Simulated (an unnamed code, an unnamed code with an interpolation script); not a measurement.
# Settings in Wannier-interpolated G0W0: LiTaO3 (R3c)

How do the Wannier model and the GW settings move the interpolated bands of LiTaO3 (R3c)?

Method: maximally localised Wannier functions, LDA, plane waves, PAW; PAW set soft_1, in the unnamed code.

**1. Set-up**

It takes space group R3c (No. 161, trigonal). Conventional cell: a = 5.154 Å, b = 5.154 Å, c = 13.783 Å, α = 90.00°, β = 90.00°, γ = 120.00°. Li has 6 O at 2.04 to 2.31 Å nearest. Nearest to Ta lie 6 O at 1.91 to 2.07 Å. Nearest to O lie 2 Ta at 1.91 to 2.07 Å and 2 Li at 2.04 to 2.31 Å. Farther neighbours and most contacts between anions are not listed.

The cell and positions come from the Crystallography Open Database and are kept as given unless a step says otherwise. Spin-orbit coupling is left out unless a step names it.

**2. Wannier model on 8×8×8**

Localised functions give a small Hamiltonian that interpolates between mesh points at no cost.

The input, input.yaml:

```yaml
crystal:
  lattice:
    - [2.577, 1.4878316437, 4.5943333333]
    - [-2.577, 1.4878316437, 4.5943333333]
    - [0.0, -2.9756632874, 4.5943333333]
  atoms:
    - { symbol: Li, position: [0.2808, 0.2808, 0.2808] }
    - { symbol: Li, position: [0.7808, 0.7808, 0.7808] }
    - { symbol: Ta, position: [0.0009, 0.0009, 0.0009] }
    - { symbol: Ta, position: [0.5009, 0.5009, 0.5009] }
    - { symbol: O, position: [0.11927, 0.3637, 0.72643] }
    - { symbol: O, position: [0.72643, 0.11927, 0.3637] }
    - { symbol: O, position: [0.3637, 0.72643, 0.11927] }
    - { symbol: O, position: [0.22643, 0.8637, 0.61927] }
    - { symbol: O, position: [0.8637, 0.61927, 0.22643] }
    - { symbol: O, position: [0.61927, 0.22643, 0.8637] }
kpoints:
  mp_grid: { grid: [4, 4, 4] }
hamiltonian:
  xc: lda
  pseudopotentials: { kind: paw, paw: { folder: soft_1 }, xc_functional: pbe }
scf:
  occupations: { method: fixed }
  n_extra_bands: 56
output:
  wannier:
    kmesh: [8, 8, 8]
    projections: [{ species: O, l: p, shell: 2 }, { species: Ta, l: d, shell: 5 }]
    minimise: true
    write_hr: true
    seedname: w
    conv_tol: 1.0e-06
    max_iter: 20000
    stability_check: false
    disentanglement:
      window: [2.13, 18.88]
      frozen_window: [2.13, 14.02]
      conv_tol: 1.0e-08
```

On the command line:

```sh
> dft run input.yaml --threads 3 --pin off --max-ram 92160MiB --backend cuda --events-out ev --progress --plain --runs-dir out --devices 1 --max-vram 13GiB
```

Numbers of over 12 decimals in the logs are rounded to 6 here.

What it wrote:

```text
scf.n_extra_bands = 56 over 34 filled bands (N_el = 68.0): the run solves 90 bands
GPUs: using 1 of 1 available (devices: 1).
Engine: dft, x86_64-unknown-linux-gnu
Pseudopotentials: kind: paw
Pseudopotential: Li, paw, valence charge 3, recommended cutoff 420 eV (normal), soft_1/Li.paw
Pseudopotential: Ta, paw, valence charge 13, recommended cutoff 420 eV (normal), soft_1/Ta.paw
Pseudopotential: O, paw, valence charge 6, recommended cutoff 420 eV (normal), soft_1/O.paw
Functional definition: SPW92
  exchange = slater_x
  correlation = pw_c
device memory: the entry about to start is reckoned to put 4.3 GiB on a device that reports 35.6 GiB free (of which the cap on the GPU budget leaves the run 13.0 GiB)
GPU FFT provider: cuFFT
GPU libraries: cuBLAS 13.8.2, cuFFT 12.4.0, cuSOLVER 12.3.4
Crystal: 10 atoms, lattice volume = 105.692 Å³
Basis set: ecut = 420 eV, 2079 PW (Γ)
Bands: 90, of which v1, the nominal top of the filled ones, is band 34 counted from 1 (33 counted from 0)
Symmetry: 6 space group operations
Space group: R3c (ITA 161), of the structure as read, at distance tolerance 4.7e-5 Å
k-points: 13 of 64 (time reversal used)
Non-local potential: Li, projectors of the file, l = 0: 3, l = 1: 2, l = 2: 1
Non-local potential: Ta, projectors of the file, l = 0: 3, l = 1: 2, l = 2: 2, l = 3: 1
Non-local potential: O, projectors of the file, l = 0: 2, l = 1: 2, l = 2: 1
PAW form: soft (Blöchl's): semilocal exchange-correlation on the pseudo side does not see the compensation charge
PAW frozen core: Ta, regenerated for the run's functional, and the local potential with it (the file was generated under x = pbe(κ = 0.804, μ = 0.219515), c = pbe(β = 0.066725))
PAW frozen core: O, regenerated for the run's functional, and the local potential with it (the file was generated under x = pbe(κ = 0.804, μ = 0.219515), c = pbe(β = 0.066725))
PAW one-centre angular grid: Li, 110 points (default); XC on 64 Gauss nodes
PAW one-centre angular grid: Ta, 590 points (default); XC on 64 Gauss nodes
PAW one-centre angular grid: O, 110 points (default); XC on 64 Gauss nodes
Initial density: superposition of atomic densities (chi_scale 0.1, normalization cell, long waves kept (reshape's long-wave potential 0.00 eV rms))
Initial wavefunctions: pseudopotential atomic-orbital guess
GPU buffer pool allocated for 64000 grid points (all kernels)
GPU transforms: local potential and band sums: pruned to the plane-wave sphere, on 40×40×40
Functional: x = slater, c = lda
SCF iter   1: F=—  HF=-23114.965592 eV  |F-HF|=—  |Δ(HF+E_count)|=         —  Δρ=6.07e-2  dr2=2.95e0  ethr=3.10e-3  ⟨swp⟩=4.0  Hψ=4133  notcnv=0  defer=664
[...]
E_local      = -4001.129333  (includes V_loc(G=0)·N_el)
  E_nonlocal   = 280.095944
  E_hartree    = 1420.324771
  E_xc         = -1073.981090
  E_vxc        = -1030.273085  (∫ρ·V_xc dr)
  E_paw        = -17070.342386  (= ΣΔE_a)
  E_vpaw       = -515.551871  (= ΣTr[D̂ρ^β])
  E_aug_tail   = 0.005400  (compensation charges beyond the density's cutoff)
  E_ewald      = -4484.424955
  E_core_change = 1.099523  (= ΣΔE_core)
  E_smearing   = -0.000000  (= −TS)
  E_closure    = -0.000000  (closes the sum)
  Σ components = -23114.359930   (vs F -23114.359930, Δ=0.00e0)
--- Band table (eV; the first three rows and the last of 13) ---
  k-point 0: bands = [... 30 lower, 6.7409, 6.8547, 7.2125, 7.2125, 11.0197, 11.0197, 11.3713, 13.1098, ... 52 higher]
  k-point 1: bands = [... 30 lower, 6.8174, 6.8751, 7.0430, 7.1557, 11.2985, 11.3351, 11.7514, 13.0047, ... 52 higher]
  k-point 2: bands = [... 30 lower, 6.8782, 6.8782, 6.9873, 6.9873, 11.8185, 11.8185, 12.4909, 12.4909, ... 52 higher]
  k-point 12: bands = [... 30 lower, 6.9296, 6.9296, 6.9296, 6.9296, 12.3951, 12.3951, 12.6989, 12.6989, ... 52 higher]
Wannier search: line search 1 of at most 20000: gauge-dependent spread (as the search counts it) 5.8471861 Å², largest recent change 1.6e0 Å² against conv_tol 1.0e-6 Å², 0 stops escaped
Wannier search: line search 100 of at most 20000: gauge-dependent spread (as the search counts it) 3.0344493 Å², largest recent change 9.2e-5 Å² against conv_tol 1.0e-6 Å², 0 stops escaped
Wannier search: line search 200 of at most 20000: gauge-dependent spread (as the search counts it) 3.0273488 Å², largest recent change 6.3e-5 Å² against conv_tol 1.0e-6 Å², 0 stops escaped
Wannier search: line search 300 of at most 20000: gauge-dependent spread (as the search counts it) 3.0193713 Å², largest recent change 1.1e-4 Å² against conv_tol 1.0e-6 Å², 0 stops escaped
Wannier search: line search 400 of at most 20000: gauge-dependent spread (as the search counts it) 3.0103484 Å², largest recent change 1.2e-4 Å² against conv_tol 1.0e-6 Å², 0 stops escaped
Wannier search: line search 500 of at most 20000: gauge-dependent spread (as the search counts it) 3.0004779 Å², largest recent change 9.0e-5 Å² against conv_tol 1.0e-6 Å², 0 stops escaped
Wannier search: line search 600 of at most 20000: gauge-dependent spread (as the search counts it) 2.9897629 Å², largest recent change 1.4e-4 Å² against conv_tol 1.0e-6 Å², 0 stops escaped
Wannier search: line search 700 of at most 20000: gauge-dependent spread (as the search counts it) 2.9788819 Å², largest recent change 1.4e-4 Å² against conv_tol 1.0e-6 Å², 0 stops escaped
[...]
Wannier search: line search 15500 of at most 20000: gauge-dependent spread (as the search counts it) 2.9001031 Å², largest recent change 1.1e-6 Å² against conv_tol 1.0e-6 Å², 0 stops escaped
Wannier search: line search 15600 of at most 20000: gauge-dependent spread (as the search counts it) 2.9000021 Å², largest recent change 1.2e-6 Å² against conv_tol 1.0e-6 Å², 0 stops escaped
Wannier search: line search 15700 of at most 20000: gauge-dependent spread (as the search counts it) 2.8999035 Å², largest recent change 1.2e-6 Å² against conv_tol 1.0e-6 Å², 0 stops escaped
Wannier search: line search 15800 of at most 20000: gauge-dependent spread (as the search counts it) 2.8998066 Å², largest recent change 1.0e-6 Å² against conv_tol 1.0e-6 Å², 0 stops escaped
[key lines of the parts left out:]
SCF converged after 8 iterations
Free energy (F): -23114.359930 eV
Fermi energy:    7.212475 eV
```

It took 7 min on 1 × NVIDIA H100 80GB HBM3 (shared by 6 runs) with 3 threads of AMD EPYC 7R13 (Zen 3), shared host; peak memory 1.6 GiB; 7.5 min of CPU time.

In the SCF lines HF is the Harris–Foulkes energy and dr2 the Hartree energy of the density residual, in eV; the loop may stop once dr2 is under the threshold and the program's other checks hold. Hψ counts applications of the Hamiltonian.

This step gave:

```
gauge-invariant spread     : 39.31 Å²
diagonal spread            : 0.1077 Å²
off-diagonal spread        : 2.792 Å²
total spread               : 42.21 Å²
least projectability       : 0.1361
localisation steps         : 15847
disentanglement steps      : 274
r.m.s. interpolation error : 1.27e-4 eV
r.m.s. error near the gap  : 1.01e-4 eV
```

Near the gap the model misses directly solved bands by 0.1 meV r.m.s. and by 1 meV at most in the window tested. This tests the starting bands, not the corrections carried with them.

**3. Wannier model on 4×4×4**

input.yaml: that of step 2 with these lines changed.

```diff
@@ -26,3 +26,3 @@
   wannier:
-    kmesh: [8, 8, 8]
+    kmesh: [4, 4, 4]
     projections: [{ species: O, l: p, shell: 2 }, { species: Ta, l: d, shell: 5 }]
```

What it wrote:

```text
[...]
GPUs: using 1 of 1 available (devices: 1).
[...]
GPU FFT provider: cuFFT
GPU libraries: cuBLAS 13.8.2, cuFFT 12.4.0, cuSOLVER 12.3.4
Crystal: 10 atoms, lattice volume = 105.692 Å³
Basis set: ecut = 420 eV, 2079 PW (Γ)
Bands: 90, of which v1, the nominal top of the filled ones, is band 34 counted from 1 (33 counted from 0)
Symmetry: 6 space group operations
[...]
k-points: 13 of 64 (time reversal used)
[...]
GPU buffer pool allocated for 64000 grid points (all kernels)
[...]
SCF iter   1: F=—  HF=-23114.965592 eV  |F-HF|=—  |Δ(HF+E_count)|=         —  Δρ=6.07e-2  dr2=2.95e0  ethr=3.10e-3  ⟨swp⟩=4.0  Hψ=4133  notcnv=0  defer=664
[...]
SCF iter   8: F=-23114.359930 eV  HF=-23114.359930 eV  |F-HF|=1.13e-10  |Δ(HF+E_count)|=   1.96e-8  Δρ=1.56e-6  dr2=2.08e-9  ethr=1.12e-10  ⟨swp⟩=1.0  Hψ=2091  notcnv=0
SCF 1 converged in 8 iterations: F = -23114.359930 eV  dr2 = 2.08e-9
[...]
NSCF: frozen V_eff on 13 k-points
[...]
SCF converged after 8 iterations
Free energy (F): -23114.359930 eV
[...]
Internal energy: -23114.359930 eV  (E = F + TS)
E sigma→0 (E₀):  -23114.359930 eV
Fermi energy:    7.212475 eV
[...]
--- Band table (eV; the first three rows and the last of 13) ---
  k-point 0: bands = [... 30 lower, 6.7409, 6.8547, 7.2125, 7.2125, 11.0197, 11.0197, 11.3713, 13.1098, ... 52 higher]
  k-point 1: bands = [... 30 lower, 6.8174, 6.8751, 7.0430, 7.1557, 11.2985, 11.3351, 11.7514, 13.0047, ... 52 higher]
  k-point 2: bands = [... 30 lower, 6.8782, 6.8782, 6.9873, 6.9873, 11.8185, 11.8185, 12.4909, 12.4909, ... 52 higher]
  k-point 12: bands = [... 30 lower, 6.9296, 6.9296, 6.9296, 6.9296, 12.3951, 12.3951, 12.6989, 12.6989, ... 52 higher]
[...]
WARN: <dir> 44 periodic images of 44 elements of H(R) lie 4.88e-4 to 1.95e-3 Å beyond their element's nearest image, near the 9.77e-4 Å window within which an element is shared among its images; whether they share it moves the interpolated H(k) by 1.1e-3 eV (Frobenius norm, root mean square over the Brillouin zone); at the model's own mesh points H(k) does not change
```

The job ended after 58 s (1 × NVIDIA H100 80GB HBM3 (shared by 6 runs) with 3 threads; peak memory 1 GiB; 73 s of CPU time).

This step gave:

* gauge-invariant spread: 35.54 Å²
* diagonal spread: 0.07714 Å²
* off-diagonal spread: 2.879 Å²
* total spread: 38.50 Å²
* least projectability: 0.1637
* localisation steps: 8856
* disentanglement steps: 76
* r.m.s. interpolation error: 0.001738 eV
* r.m.s. error near the gap: 0.001660 eV

Near the gap the model misses directly solved bands by 1.7 meV r.m.s. and by 9 meV at most in the window tested. This tests the starting bands, not the corrections carried with them.

Frozen up to 6.79 eV; above it the model need not follow the bands. The electronic bands at the labelled points (eV, zero at the valence-band top; v1 is the highest filled band, c1 the lowest empty one):

```csv
point,v4,v3,v2,v1,c1,c2,c3,c4
Γ,-0.49,-0.38,-0.02,-0.02,3.79,3.79,4.14,5.88
halfway,-0.54,-0.54,-0.03,-0.03,4.41,4.41,4.45,5.97
T,-0.30,-0.30,-0.30,-0.30,5.16,5.16,5.46,5.46
halfway,-0.59,-0.58,-0.30,-0.30,4.75,4.75,5.34,5.34
H2,-0.69,-0.69,-0.32,-0.32,4.35,4.36,5.21,5.21
jump to H0,-0.69,-0.69,-0.32,-0.32,4.35,4.35,5.21,5.21
halfway,-0.48,-0.48,-0.22,-0.22,4.34,4.34,5.27,5.27
L,-0.36,-0.36,-0.25,-0.25,4.58,4.58,5.26,5.26
halfway,-0.42,-0.36,-0.19,-0.08,4.06,4.10,4.52,5.77
Γ,-0.49,-0.38,-0.02,-0.02,3.79,3.79,4.14,5.88
halfway,-0.46,-0.35,-0.29,-0.04,4.13,4.39,4.54,5.46
S0,-0.84,-0.53,-0.44,-0.15,3.99,4.51,5.19,5.25
jump to S2,-0.84,-0.53,-0.44,-0.15,3.99,4.51,5.19,5.25
halfway,-0.85,-0.65,-0.42,-0.21,3.87,4.51,5.16,5.21
F,-0.87,-0.59,-0.44,-0.27,3.85,4.50,5.11,5.18
halfway,-0.58,-0.41,-0.21,-0.11,3.87,4.51,4.70,5.31
Γ,-0.49,-0.38,-0.02,-0.02,3.79,3.79,4.14,5.88
```

The same for Kohn-Sham, solved directly:

```csv
point,v4,v3,v2,v1,c1,c2,c3,c4
Γ,-0.49,-0.38,-0.02,-0.02,3.79,3.79,4.14,5.88
T,-0.30,-0.30,-0.30,-0.30,5.16,5.16,5.46,5.46
H2,-0.69,-0.69,-0.32,-0.32,4.36,4.36,5.21,5.21
H0,-0.69,-0.69,-0.32,-0.32,4.36,4.36,5.21,5.21
L,-0.36,-0.36,-0.25,-0.25,4.58,4.58,5.26,5.26
Γ,-0.49,-0.38,-0.02,-0.02,3.79,3.79,4.14,5.88
S0,-0.84,-0.53,-0.44,-0.15,3.99,4.52,5.19,5.25
S2,-0.84,-0.53,-0.44,-0.15,3.99,4.52,5.19,5.25
F,-0.87,-0.59,-0.44,-0.27,3.85,4.50,5.11,5.18
Γ,-0.49,-0.38,-0.02,-0.02,3.79,3.79,4.14,5.88
```

**4. A faulty Wannier input**

input.yaml: that of step 3 with these lines changed.

```diff
@@ -35,4 +35,4 @@
     disentanglement:
-      window: [2.13, 18.88]
-      frozen_window: [2.13, 14.02]
+      window: [-5.11, 11.64]
+      frozen_window: [-5.11, 6.79]
       conv_tol: 1.0e-08
```

What it wrote:

```text
scf.n_extra_bands = 56 over 34 filled bands (N_el = 68.0): the run solves 90 bands
GPUs: using 1 of 1 available (devices: 1).
Engine: dft, x86_64-unknown-linux-gnu
Pseudopotentials: kind: paw
Pseudopotential: Li, paw, valence charge 3, recommended cutoff 420 eV (normal), soft_1/Li.paw
Pseudopotential: Ta, paw, valence charge 13, recommended cutoff 420 eV (normal), soft_1/Ta.paw
Pseudopotential: O, paw, valence charge 6, recommended cutoff 420 eV (normal), soft_1/O.paw
Functional definition: SPW92
  exchange = slater_x
  correlation = pw_c
device memory: the entry about to start is reckoned to put 4.3 GiB on a device that reports 48.8 GiB free (of which the cap on the GPU budget leaves the run 13.0 GiB)
GPU FFT provider: cuFFT
GPU libraries: cuBLAS 13.8.2, cuFFT 12.4.0, cuSOLVER 12.3.4
Crystal: 10 atoms, lattice volume = 105.692 Å³
Basis set: ecut = 420 eV, 2079 PW (Γ)
Bands: 90, of which v1, the nominal top of the filled ones, is band 34 counted from 1 (33 counted from 0)
Symmetry: 6 space group operations
Space group: R3c (ITA 161), of the structure as read, at distance tolerance 4.7e-5 Å
k-points: 13 of 64 (time reversal used)
Non-local potential: Li, projectors of the file, l = 0: 3, l = 1: 2, l = 2: 1
Non-local potential: Ta, projectors of the file, l = 0: 3, l = 1: 2, l = 2: 2, l = 3: 1
Non-local potential: O, projectors of the file, l = 0: 2, l = 1: 2, l = 2: 1
PAW form: soft (Blöchl's): semilocal exchange-correlation on the pseudo side does not see the compensation charge
[...]
NSCF: frozen V_eff on 13 k-points
[...]
device memory: the entry about to start is reckoned to put 3.8 GiB on a device that reports 42.1 GiB free (of which the cap on the GPU budget leaves the run 13.0 GiB)
NSCF: frozen V_eff on 16 k-points
the Wannier pass solved 16 of the 64 points of its mesh, and has the states at the others by symmetry: states obtained by the crystal's operations at points that were solved too leave a residual of 2.75e-13 eV (read by the count's bands and the next), within 1.11e-5 eV
SCF converged after 8 iterations
Free energy (F): -23114.359930 eV
Harris-Foulkes:  -23114.359930 eV  (|F-HF|=1.13e-10)
Internal energy: -23114.359930 eV  (E = F + TS)
E sigma→0 (E₀):  -23114.359930 eV
Fermi energy:    7.212475 eV
--- Per-component energies (eV) ---
  E_band       = -612.211962
  E_kinetic    = 1813.992196
  E_local      = -4001.129333  (includes V_loc(G=0)·N_el)
  E_nonlocal   = 280.095944
  E_hartree    = 1420.324771
  E_xc         = -1073.981090
  E_vxc        = -1030.273085  (∫ρ·V_xc dr)
  E_paw        = -17070.342386  (= ΣΔE_a)
  E_vpaw       = -515.551871  (= ΣTr[D̂ρ^β])
  E_aug_tail   = 0.005400  (compensation charges beyond the density's cutoff)
  E_ewald      = -4484.424955
  E_core_change = 1.099523  (= ΣΔE_core)
  E_smearing   = -0.000000  (= −TS)
  E_closure    = -0.000000  (closes the sum)
  Σ components = -23114.359930   (vs F -23114.359930, Δ=0.00e0)
--- Band table (eV; the first three rows and the last of 13) ---
  k-point 0: bands = [... 30 lower, 6.7409, 6.8547, 7.2125, 7.2125, 11.0197, 11.0197, 11.3713, 13.1098, ... 52 higher]
  k-point 1: bands = [... 30 lower, 6.8174, 6.8751, 7.0430, 7.1557, 11.2985, 11.3351, 11.7514, 13.0047, ... 52 higher]
  k-point 2: bands = [... 30 lower, 6.8782, 6.8782, 6.9873, 6.9873, 11.8185, 11.8185, 12.4909, 12.4909, ... 52 higher]
  k-point 12: bands = [... 30 lower, 6.9296, 6.9296, 6.9296, 6.9296, 12.3951, 12.3951, 12.6989, 12.6989, ... 52 higher]
```

It took 10 s on 1 × NVIDIA H100 80GB HBM3 (shared by 6 runs) with 3 threads; peak memory 0.98 GiB.

The self-consistent loop converged; the step after it was not made. The program's words: output.wannier: at mesh point 0 (counted from 0) output.wannier.disentanglement.window holds 21 states for 28 functions, beside 0 of inner shells that are left out. Raise the window's top, and output.wannier.disentanglement.top_band where it is typed. No Wannier file is written

The fault put into this input: windows typed from the Fermi level.

**5. G0W0: 4×4×4 mesh, 440 empty bands, screening to 150 eV, PAW set soft_1 files**

G0W0 replaces the xc potential by the self-energy, built once from these orbitals. Only a window of levels is corrected, while the sums run over the empty bands that the input names.

This step: G0W0 on LDA, plane waves, PAW; PAW set soft_1.

input.yaml, the sections that differ from step 4:

```yaml
scf:
  occupations: { method: fixed }
gw:
  n_empty_bands: 440
  ecut_chi: 150.0
  qp_bands: [v18, c7]
  screening: { model: contour_deformation }
# crystal, kpoints, hamiltonian: as in step 4
# output: removed
```

What it wrote:

```text
GPUs: using 1 of 1 available (devices: 1).
[...]
GPU FFT provider: cuFFT
GPU libraries: cuBLAS 13.8.2, cuFFT 12.4.0, cuSOLVER 12.3.4
Crystal: 10 atoms, lattice volume = 105.692 Å³
Basis set: ecut = 420 eV, 2079 PW (Γ)
Bands: 44, of which v1, the nominal top of the filled ones, is band 34 counted from 1 (33 counted from 0)
Symmetry: 6 space group operations
[...]
k-points: 13 of 64 (time reversal used)
[...]
0    24      4.8953   -25.1465     4.7649   -19.6708  0.7338     4.1732     4.1846  root
[...]
12    38     12.6989   -15.0091    -5.0807   -21.3790  0.7680    14.0173    13.9881  root
    12    39     12.6989   -15.0091    -5.0807   -21.3790  0.7680    14.0173    13.9881  root
    12    40     12.6989   -15.0091    -5.0807   -21.3790  0.7680    14.0173    13.9881  root
    12    41     16.0918    -7.9574    -4.7296   -13.6939  0.7919    17.1065    17.0986  root
[key lines of the parts left out:]
SCF converged after 8 iterations
Free energy (F): -23114.359930 eV
Fermi energy:    7.212478 eV
```

Run time: 3.4 min. Hardware: 1 × NVIDIA H100 80GB HBM3 (shared by 6 runs) with 3 threads; peak memory 1.6 GiB; 6.2 min of CPU time.

The G0W0 gap on the mesh is 5.540 eV.

(Part 1 of 2 ends here.)

[Paths, hosts, dates, memory and timing lines, banners, echoed tables and standing remarks are left out of the program output.]

[Logs are printed without paths, hosts, clocks, repeated set-up lines and the standing remarks that a program may print on its own settings, such as how far it seeks lower states.]

[Runs of the session that timed out or met a known fault of the program may be left out.]

[Hosts, paths, dates, database ids (printed as entryN), source tags and the programs' standing remarks are cut or masked in the printed files.]
